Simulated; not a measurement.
## FePt (Tetraferroplatinum): parallel and opposed starts

Wanted: the moments of FePt (Tetraferroplatinum) and the energy of each order that was tried.

Program: an electronic-structure code. Level of theory: LDA; plane-wave spin-polarised DFT, collinear, default PAW files, self-consistent single point. Results are calculated unless marked as measured.

### 1. The structure

It takes space group P4/mmm (No. 123, tetragonal). The conventional cell has a = 2.724 Å, b = 2.724 Å, c = 3.720 Å, α = 90.00°, β = 90.00°, γ = 90.00°. Fe has 8 Pt at 2.68 Å and 4 Fe at 2.72 Å nearest. Pt has 8 Fe at 2.68 Å and 4 Pt at 2.72 Å nearest. Farther neighbours are not listed.

### 2. Run 1 (ferro +)

The density is converged from the given moments; the state reached depends on that start.

All moments start parallel, the simplest order.

Input file input.yaml:

```yaml
crystal:
  lattice:
    - [2.7235, 0.0, 0.0]
    - [0.0, 2.7235, 0.0]
    - [0.0, 0.0, 3.72]
  atoms:
    - { symbol: Fe, position: [0.0, 0.0, 0.0], spin: 2.8 }
    - { symbol: Pt, position: [0.5, 0.5, 0.5] }
magnetization:
  spin_polarized: true
kpoints:
  mp_grid: { grid: [12, 12, 10] }
hamiltonian:
  xc: lda
scf:
  occupations: { method: fermi_dirac, width: 0.1 }
  lower_state_search: "off"
checkpoint:
  write: ground.run
  compress: false
  write_wavefunctions: false
  write_every: 100000
```

Command:

```console
dft run input.yaml --threads 4 --pin off --max-ram 8192MiB --backend cpu --events-out ev --progress --plain --runs-dir out
```

Numbers of over 12 decimals in the logs are rounded to 6 here.

The log of the run:

```text
Engine: dft, x86_64-unknown-linux-gnu
Pseudopotentials: kind: paw
Pseudopotential: Fe, paw, valence charge 16, recommended cutoff 420 eV (normal), Fe.paw
Pseudopotential: Pt, paw, valence charge 18, recommended cutoff 420 eV (normal), Pt.paw
Functional definition: SPW92
  exchange = slater_x
  correlation = pw_c
Crystal: 2 atoms, lattice volume = 27.593 Å³
Basis set: ecut = 420 eV, 545 PW (Γ)
Bands: 23, of which v1, the nominal top of the filled ones, is band 17 counted from 1 (16 counted from 0)
Symmetry: 16 space group operations
Space group: P4/mmm (ITA 123), of the structure as read, at distance tolerance 3.0e-5 Å
Magnetic group: BNS 123.339 (UNI 999), of the structure as read, at distance tolerance 3.0e-5 Å
k-points: 168 of 1440
Non-local potential: Fe, projectors of the file, l = 0: 3, l = 1: 2, l = 2: 3, l = 3: 1
Non-local potential: Pt, projectors of the file, l = 0: 3, l = 1: 2, l = 2: 2, l = 3: 1
PAW form: soft (Blöchl's): semilocal exchange-correlation on the pseudo side does not see the compensation charge
PAW frozen core: Fe, regenerated for the run's functional, and the local potential with it (the file was generated under x = pbe(κ = 0.804, μ = 0.219515), c = pbe(β = 0.066725))
PAW frozen core: Pt, regenerated for the run's functional, and the local potential with it (the file was generated under x = pbe(κ = 0.804, μ = 0.219515), c = pbe(β = 0.066725))
PAW one-centre angular grid: Fe, 590 points (default); XC on 64 Gauss nodes
PAW one-centre angular grid: Pt, 590 points (default); XC on 64 Gauss nodes
Initial density: superposition of atomic densities (chi_scale 0.1, normalization cell)
Starting moments: Σ|m| = 2.8 μB on 1 of 2 sites
Initial wavefunctions: pseudopotential atomic-orbital guess
Functional: x = slater, c = lda
SCF iter   1: F=—  HF=-16667.832549 eV  |F-HF|=—  |Δ(HF+E_count)|=         —  Δρ=2.16e-1 (↑9.42e-2 ↓2.16e-1)  dr2=3.60e1  dr2_m=1.91e0  M=1.519 μB ∫|m|=1.594 μB  β_m=0.30  ethr=3.10e-3  ⟨swp⟩=4.6  Hψ=28378  notcnv=0
preconditioner: auto → none  [metal: Δε(μ)=0.007 eV  Ē_g=9.358 eV  σ=0.100 eV  W_gap=0.02  n_scr=6 (ndim 8)  ℏωp=30.0 eV  f_vac=0.000  D(μ)=2.88/eV (n_scr^D=36)  sad-step TF]
SCF iter   2: F=—  HF=-16666.175107 eV  |F-HF|=—  |Δ(HF+E_count)|=    1.66e0  Δρ=1.17e-1 (↑8.67e-2 ↓1.17e-1)  dr2=7.84e0  dr2_m=1.50e-1  M=2.831 μB ∫|m|=2.857 μB  β_m=1.00  ethr=3.10e-3  ⟨swp⟩=3.0  Hψ=17939  notcnv=0  defer=47
SCF iter   3: F=—  HF=-16665.072795 eV  |F-HF|=—  |Δ(HF+E_count)|=    1.10e0  Δρ=3.95e-2 (↑1.69e-2 ↓3.95e-2)  dr2=2.50e-1  dr2_m=1.29e-1  M=3.045 μB ∫|m|=3.104 μB  β_m=1.00  ethr=3.10e-3  ⟨swp⟩=2.8  Hψ=17392  notcnv=0  defer=39
SCF iter   4: F=—  HF=-16665.056680 eV  |F-HF|=—  |Δ(HF+E_count)|=   1.61e-2  Δρ=1.35e-2 (↑9.00e-3 ↓1.35e-2)  dr2=5.60e-2  dr2_m=7.39e-3  M=3.100 μB ∫|m|=3.173 μB  β_m=1.00  ethr=7.36e-4  ⟨swp⟩=2.0  Hψ=11613  notcnv=0  defer=47
SCF iter   5: F=—  HF=-16665.113852 eV  |F-HF|=—  |Δ(HF+E_count)|=   5.72e-2  Δρ=4.22e-3 (↑1.69e-3 ↓4.22e-3)  dr2=5.33e-3  dr2_m=1.34e-3  M=3.123 μB ∫|m|=3.203 μB  β_m=0.30  ethr=1.65e-4  ⟨swp⟩=2.8  Hψ=13417  notcnv=0  defer=47
Mixer restart at iter 5: flushing history
spin-set hold released at iteration 5 (site moments contracting): the magnetisation degrees of freedom join the quasi-Newton model from the next iteration; the mixer history was flushed
SCF iter   6: F=—  HF=-16665.155106 eV  |F-HF|=—  |Δ(HF+E_count)|=   4.13e-2  Δρ=4.38e-3 (↑4.38e-3 ↓2.14e-3)  dr2=5.30e-3  dr2_m=1.60e-3  M=3.127 μB ∫|m|=3.211 μB  β_m=0.60  ethr=1.57e-5  ⟨swp⟩=2.0  Hψ=9397  notcnv=0  defer=47
SCF iter   7: F=—  HF=-16665.267416 eV  |F-HF|=—  |Δ(HF+E_count)|=   1.12e-1  Δρ=3.38e-2 (↑1.36e-2 ↓3.38e-2)  dr2=7.19e-1  dr2_m=3.46e-2  M=3.289 μB ∫|m|=3.374 μB  β_m=0.24  ethr=1.56e-5  ⟨swp⟩=2.3  Hψ=15313  notcnv=0  defer=47  recentre
SCF iter   8: F=—  HF=-16665.194735 eV  |F-HF|=—  |Δ(HF+E_count)|=   7.27e-2  Δρ=3.95e-3 (↑3.65e-3 ↓3.95e-3)  dr2=1.15e-4  dr2_m=3.60e-3  M=3.182 μB ∫|m|=3.273 μB  β_m=0.50  ethr=1.56e-5  ⟨swp⟩=2.0  Hψ=17656  notcnv=0  defer=49
SCF iter   9: F=—  HF=-16665.199767 eV  |F-HF|=—  |Δ(HF+E_count)|=   5.03e-3  Δρ=2.21e-3 (↑2.21e-3 ↓8.55e-4)  dr2=7.30e-4  dr2_m=4.88e-4  M=3.218 μB ∫|m|=3.316 μB  β_m=0.47  ethr=3.38e-7  ⟨swp⟩=2.5  Hψ=14421  notcnv=0  defer=49
SCF iter  10: F=—  HF=-16665.199795 eV  |F-HF|=—  |Δ(HF+E_count)|=   2.76e-5  Δρ=5.23e-4 (↑2.41e-4 ↓5.23e-4)  dr2=1.51e-4  dr2_m=1.59e-5  M=3.218 μB ∫|m|=3.317 μB  β_m=0.47  ethr=3.38e-7  ⟨swp⟩=2.0  Hψ=13511  notcnv=0  defer=49
SCF iter  11: F=—  HF=-16665.199785 eV  |F-HF|=—  |Δ(HF+E_count)|=   1.04e-5  Δρ=8.83e-5 (↑4.42e-5 ↓8.83e-5)  dr2=8.56e-7  dr2_m=9.31e-7  M=3.219 μB ∫|m|=3.317 μB  β_m=0.68  ethr=3.38e-7  ⟨swp⟩=1.2  Hψ=7880  notcnv=0  defer=49
SCF iter  12: F=—  HF=-16665.199784 eV  |F-HF|=—  |Δ(HF+E_count)|=   8.47e-8  Δρ=2.33e-5 (↑1.52e-5 ↓2.33e-5)  dr2=4.48e-8  dr2_m=8.10e-8  M=3.219 μB ∫|m|=3.317 μB  β_m=0.71  ethr=2.94e-10  ⟨swp⟩=1.7  Hψ=21376  notcnv=0
SCF iter  13: F=-16665.199784 eV  HF=-16665.199784 eV  |F-HF|=5.09e-9  |Δ(HF+E_count)|=   1.96e-8  Δρ=4.42e-6 (↑1.45e-6 ↓4.42e-6)  dr2=5.69e-9  dr2_m=1.52e-9  M=3.219 μB ∫|m|=3.317 μB  ethr=1.32e-10  ⟨swp⟩=1.0  Hψ=19915  notcnv=0
SCF 1 converged in 13 iterations: F = -16665.199784 eV  dr2 = 5.69e-9
  greatest PAW one-centre occupation: 1.004 electrons in one spin orbital (limit 2), on the Fe atom at site 0 (counted from 0), in its partial waves of l = 1
SCF converged after 13 iterations
Magnetization: 3.2187 μB (18.6093 up, 15.3907 down)
Absolute magnetization: 3.3176 μB (∫|ρ↑−ρ↓|, with the PAW one-centre terms)
Spin contamination: 0.0714 ħ² per cell (⟨S²⟩ above its minimum at these occupations)
Per-site moments (μB) at R_I (Å): [(2.864407, 1.104416), (0.377568, 1.104416)]
Free energy (F): -16665.199784 eV
Harris-Foulkes:  -16665.199784 eV  (|F-HF|=5.09e-9)
Internal energy: -16665.147823 eV  (E = F + TS)
E sigma→0 (E₀):  -16665.173804 eV
Entropy (-TS):   -0.051961 eV (-25.981 meV/atom)
Fermi energy:    20.140635 eV
--- Per-component energies (eV) ---
  E_band       = -376.773254
  E_kinetic    = 985.083480
  E_local      = -3658.773969  (includes V_loc(G=0)·N_el)
  E_nonlocal   = 432.549129
  E_hartree    = 1456.568692
  E_xc         = -376.611312
  E_vxc        = -453.133267  (∫ρ·V_xc dr)
  E_paw        = -10484.655809  (= ΣΔE_a)
  E_vpaw       = -595.634766  (= ΣTr[D̂ρ^β])
  E_aug_tail   = 0.001000  (compensation charges beyond the density's cutoff)
  E_ewald      = -5020.174440
  E_core_change = 0.865405  (= ΣΔE_core)
  E_smearing   = -0.051961  (= −TS)
  E_closure    = 0.000000  (closes the sum)
  Σ components = -16665.199784   (vs F -16665.199784, Δ=0.00e0)
```

Elapsed: 10 s, on 4 threads of Intel Xeon Platinum 8259CL at 2.50GHz (Skylake/Cascade Lake), shared host; peak memory 0.48 GiB; 22 s of CPU time.

The column dr2 measures how far the density is from self-consistency, as an energy; F and HF (Harris–Foulkes) agree once it is small.

Site moment by atom:

| atom | site moment (μB) |
| --- | --- |
| Fe1 | 2.86 |
| Pt2 | 0.38 |

The run ends ferromagnetic, with moments up to 2.86 μB.

### 3. Run 2 (antiferro q=(1/2,1/2,1/2) +−)

Wavevectors q are in fractions of the reciprocal vectors of the first cell as typed.

Opposed moments come next.

The cell is doubled to 4 atoms to hold this order.

input.yaml, the sections that differ from step 2:

```yaml
crystal:
  lattice:
    - [5.447, 0.0, 0.0]
    - [2.7235, 2.7235, 0.0]
    - [2.7235, 0.0, 3.72]
  atoms:
    - { symbol: Fe, position: [0.0, 0.0, 0.0], spin: 2.8 }
    - { symbol: Fe, position: [0.5, 0.0, 0.0], spin: -2.8 }
    - { symbol: Pt, position: [0.75, 0.5, 0.5] }
    - { symbol: Pt, position: [0.25, 0.5, 0.5] }
kpoints:
  mp_grid: { grid: [12, 12, 12] }
# magnetization, hamiltonian, scf, checkpoint: as in step 2
```

The log of the run:

```text
[...]
Crystal: 4 atoms, lattice volume = 55.186 Å³
Basis set: ecut = 420 eV, 1081 PW (Γ)
Bands: 45, of which v1, the nominal top of the filled ones, is band 34 counted from 1 (33 counted from 0)
Symmetry: 16 space group operations
[...]
k-points: 163 of 1728
[...]
Starting moments: Σ|m| = 5.6 μB on 2 of 4 sites
Starting magnetic order: antiferromagnet; a translation exchanges its spin sublattices: spin-degenerate at every k-point
[...]
SCF iter   1: F=—  HF=-33335.610237 eV  |F-HF|=—  |Δ(HF+E_count)|=         —  Δρ=1.72e-1 (↑1.72e-1 ↓1.72e-1)  dr2=7.57e1  dr2_m=4.15e0  M=0.000 μB ∫|m|=2.895 μB  β_m=0.30  ethr=3.10e-3  ⟨swp⟩=5.3  Hψ=23803  notcnv=0  defer=133
[...]
spin=Collinear: Kerker preconditioning applied to the charge; magnetization (m = ρ↑ − ρ↓) channel mixes plain (no charge-response kernel on spin).
SCF iter   2: F=—  HF=-33332.884646 eV  |F-HF|=—  |Δ(HF+E_count)|=    2.73e0  Δρ=1.14e-1 (↑1.14e-1 ↓1.14e-1)  dr2=2.03e1  dr2_m=3.45e-1  M=0.000 μB ∫|m|=5.479 μB  β_m=1.00  ethr=3.10e-3  ⟨swp⟩=3.0  Hψ=16464  notcnv=0  defer=295
[...]
SCF iter  22: F=-33330.342540 eV  HF=-33330.342540 eV  |F-HF|=6.33e-10  |Δ(HF+E_count)|=   1.62e-7  Δρ=7.08e-7 (↑7.08e-7 ↓7.08e-7)  dr2=1.14e-9  dr2_m=1.44e-11  M=0.000 μB ∫|m|=5.838 μB  ethr=3.29e-11  ⟨swp⟩=1.0  Hψ=20806  notcnv=0
SCF 1 converged in 22 iterations: F = -33330.342540 eV  dr2 = 1.14e-9
[...]
SCF converged after 22 iterations
an eigenvalue changed by more than its tolerance at an iteration that met the thresholds in force, so the SCF went on 2 times, its first undamped step at iteration 20: the last check found none over its tolerance
Magnetization: 0.0000 μB (34.0000 up, 34.0000 down)
Absolute magnetization: 5.8533 μB (∫|ρ↑−ρ↓|, with the PAW one-centre terms)
[...]
Per-site moments (μB) at R_I (Å): [(2.779826, 1.104416), (-2.779826, 1.104416), (-3.647218383022761e-18, 1.104416), (3.647218383022854e-18, 1.104416)]
Free energy (F): -33330.342540 eV
[...]
Internal energy: -33330.187129 eV  (E = F + TS)
E sigma→0 (E₀):  -33330.264835 eV
Entropy (-TS):   -0.155411 eV (-38.853 meV/atom)
Fermi energy:    20.361236 eV
[...]
```

Run time: 15 s. Hardware: 4 threads; peak memory 0.77 GiB; 55 s of CPU time.

Site moment by atom:

| atom | site moment (μB) |
| --- | --- |
| Fe1 | 2.78 |
| Fe2 | -2.78 |
| Pt3 | 0.00 |
| Pt4 | 0.00 |

The run ends antiferromagnetic, with moments up to 2.78 μB, 14.3 meV an atom above the first run in free energy.

### 4. Order 3, typed as antiferro q=(0,1/2,1/2) +−

The density is converged from the given moments; the state reached depends on that start.

The cell is doubled to 4 atoms to hold this order.

This run holds the same structure in another cell (a 5.447 → 2.724 Å, b 3.852 → 5.447 Å, α 65.3 → 53.8°, β 53.8 → 90.0°, γ 45.0 → 90.0°).

input.yaml, the sections that differ from step 3:

```yaml
crystal:
  lattice:
    - [2.7235, 0.0, 0.0]
    - [0.0, 5.447, 0.0]
    - [0.0, 2.7235, 3.72]
  atoms:
    - { symbol: Fe, position: [0.0, 0.0, 0.0], spin: 2.8 }
    - { symbol: Fe, position: [0.0, 0.5, 0.0], spin: -2.8 }
    - { symbol: Pt, position: [0.5, 0.0, 0.5] }
    - { symbol: Pt, position: [0.5, 0.5, 0.5] }
kpoints:
  mp_grid: { grid: [12, 9, 9] }
# magnetization, hamiltonian, scf, checkpoint: as in step 3
```

The log of the run:

```text
[...]
Crystal: 4 atoms, lattice volume = 55.186 Å³
Basis set: ecut = 420 eV, 1081 PW (Γ)
Bands: 45, of which v1, the nominal top of the filled ones, is band 34 counted from 1 (33 counted from 0)
Symmetry: 8 space group operations
[...]
k-points: 175 of 972
[...]
Starting moments: Σ|m| = 5.6 μB on 2 of 4 sites
[...]
Absolute magnetization: 5.7778 μB (∫|ρ↑−ρ↓|, with the PAW one-centre terms)
[...]
Per-site moments (μB) at R_I (Å): [(2.757258, 1.104416), (-2.757258, 1.104416), (2.887382812955946e-16, 1.104416), (-2.887382812955946e-16, 1.104416)]
Free energy (F): -33330.060507 eV
[...]
Internal energy: -33329.878603 eV  (E = F + TS)
E sigma→0 (E₀):  -33329.969555 eV
Entropy (-TS):   -0.181904 eV (-45.476 meV/atom)
Fermi energy:    20.251851 eV
[...]
[key lines of the parts left out:]
SCF converged after 17 iterations
Magnetization: 0.0000 μB (34.0000 up, 34.0000 down)
```

The job ended after 9.8 s (4 threads; peak memory 0.79 GiB).

Site moment by atom:

| atom | site moment (μB) |
| --- | --- |
| Fe1 | 2.76 |
| Fe2 | -2.76 |
| Pt3 | 0.00 |
| Pt4 | 0.00 |

The run ends antiferromagnetic, with moments up to 2.76 μB, 84.8 meV an atom above the first run in free energy.

### 5. Order 4, typed as antiferro q=(1/2,1/2,0) +−

This order needs a doubled cell of 4 atoms.

This run holds the same structure in another cell (a 2.724 → 5.447 Å, b 5.447 → 3.852 Å, c 4.610 → 3.720 Å, α 53.8 → 90.0°, γ 90.0 → 45.0°).

input.yaml, the sections that differ from step 4:

```yaml
crystal:
  lattice:
    - [5.447, 0.0, 0.0]
    - [2.7235, 2.7235, 0.0]
    - [0.0, 0.0, 3.72]
  atoms:
    - { symbol: Fe, position: [0.0, 0.0, 0.0], spin: 2.8 }
    - { symbol: Fe, position: [0.5, 0.0, 0.0], spin: -2.8 }
    - { symbol: Pt, position: [0.0, 0.5, 0.5] }
    - { symbol: Pt, position: [0.5, 0.5, 0.5] }
kpoints:
  mp_grid: { grid: [6, 12, 10] }
# magnetization, hamiltonian, scf, checkpoint: as in step 4
```

The log of the run:

```text
[...]
Crystal: 4 atoms, lattice volume = 55.186 Å³
Basis set: ecut = 420 eV, 1077 PW (Γ)
Bands: 45, of which v1, the nominal top of the filled ones, is band 34 counted from 1 (33 counted from 0)
Symmetry: 16 space group operations
[...]
k-points: 96 of 720
[...]
Starting moments: Σ|m| = 5.6 μB on 2 of 4 sites
[...]
Absolute magnetization: 5.3619 μB (∫|ρ↑−ρ↓|, with the PAW one-centre terms)
[...]
Per-site moments (μB) at R_I (Å): [(2.572136, 1.104416), (-2.572136, 1.104416), (-4.0905444484396706e-17, 1.104416), (4.0905444484396706e-17, 1.104416)]
Free energy (F): -33329.953076 eV
[...]
Internal energy: -33329.683822 eV  (E = F + TS)
E sigma→0 (E₀):  -33329.818449 eV
Entropy (-TS):   -0.269254 eV (-67.313 meV/atom)
Fermi energy:    20.413409 eV
[...]
[key lines of the parts left out:]
SCF converged after 17 iterations
Magnetization: 0.0000 μB (34.0000 up, 34.0000 down)
```

The job ended after 6.1 s (4 threads; peak memory 0.59 GiB).

The run ends antiferromagnetic, with moments up to 2.57 μB, 112 meV an atom above the first run in free energy.

### 6. Energies of the orders

Lowest of the starts tried; no proof of the ground state. Ranking, by row:

| typed order | final state | order kept | energy over the lowest (meV an atom) | energy (meV a magnetic atom) | largest moment (μB) | net moment (μB a cell) | atoms |
| --- | --- | --- | --- | --- | --- | --- | --- |
| ferro + | ferromagnetic | yes | 0 | 0 | 2.864 | 3.219 | 2 |
| antiferro q=(1/2,1/2,1/2) +- | antiferromagnetic | yes | 14.26 | 28.51 | 2.78 | 0 | 4 |
| antiferro q=(0,1/2,1/2) +- | antiferromagnetic | yes | 84.77 | 169.5 | 2.757 | 0 | 4 |
| antiferro q=(1/2,1/2,0) +- | antiferromagnetic | yes | 111.6 | 223.2 | 2.572 | 0 | 4 |

### 7. What came out

- lowest state found: ferromagnetic (typed ferro +)
- largest site moment in that state: 2.86 μB
- net moment a cell in that state: 3.22 μB
- next state: antiferromagnetic, 28.5 meV a magnetic atom higher

**Reading.** Of the runs that finished, the ferromagnetic state from the start «ferro +» lies lowest, with moments up to 2.86 μB, 29 meV a magnetic atom below the next, an antiferromagnetic state. These are free energies at a smearing of 0.1 eV; extrapolated to zero width the step to the next state is 41.4 meV a magnetic atom.

Caveats: The k meshes of the cells are not all equivalent, which blurs small differences. Only free energies at a smearing of 0.1 eV are compared; with states at the Fermi level the differences shift at zero width. Only 4 distinct collinear end states were compared; further patterns, canted and longer-period orders are not in the ranking. The cell is a database entry; whether it is the phase that this substance takes at low temperature was not checked, so the results belong to this structure alone. The self-consistent state leaves out spin–orbit coupling, though moments sit on 4d or 5d atoms. The program's own search for lower states was off in the run that this rests on.

[Logs and program files are shortened in this print: banners, set-up blocks, solver, clock and traceback lines can be left out without a mark of their own.]

[Logs are printed without paths, hosts, clocks, repeated set-up lines and the standing remarks that a program may print on its own settings, such as how far it seeks lower states.]

[Hosts, paths, dates, database ids (printed as entryN), source tags and the programs' standing remarks are cut or masked in the printed files.]

[Where a cell is said to come from a database of computed structures, the database is the Materials Project.]
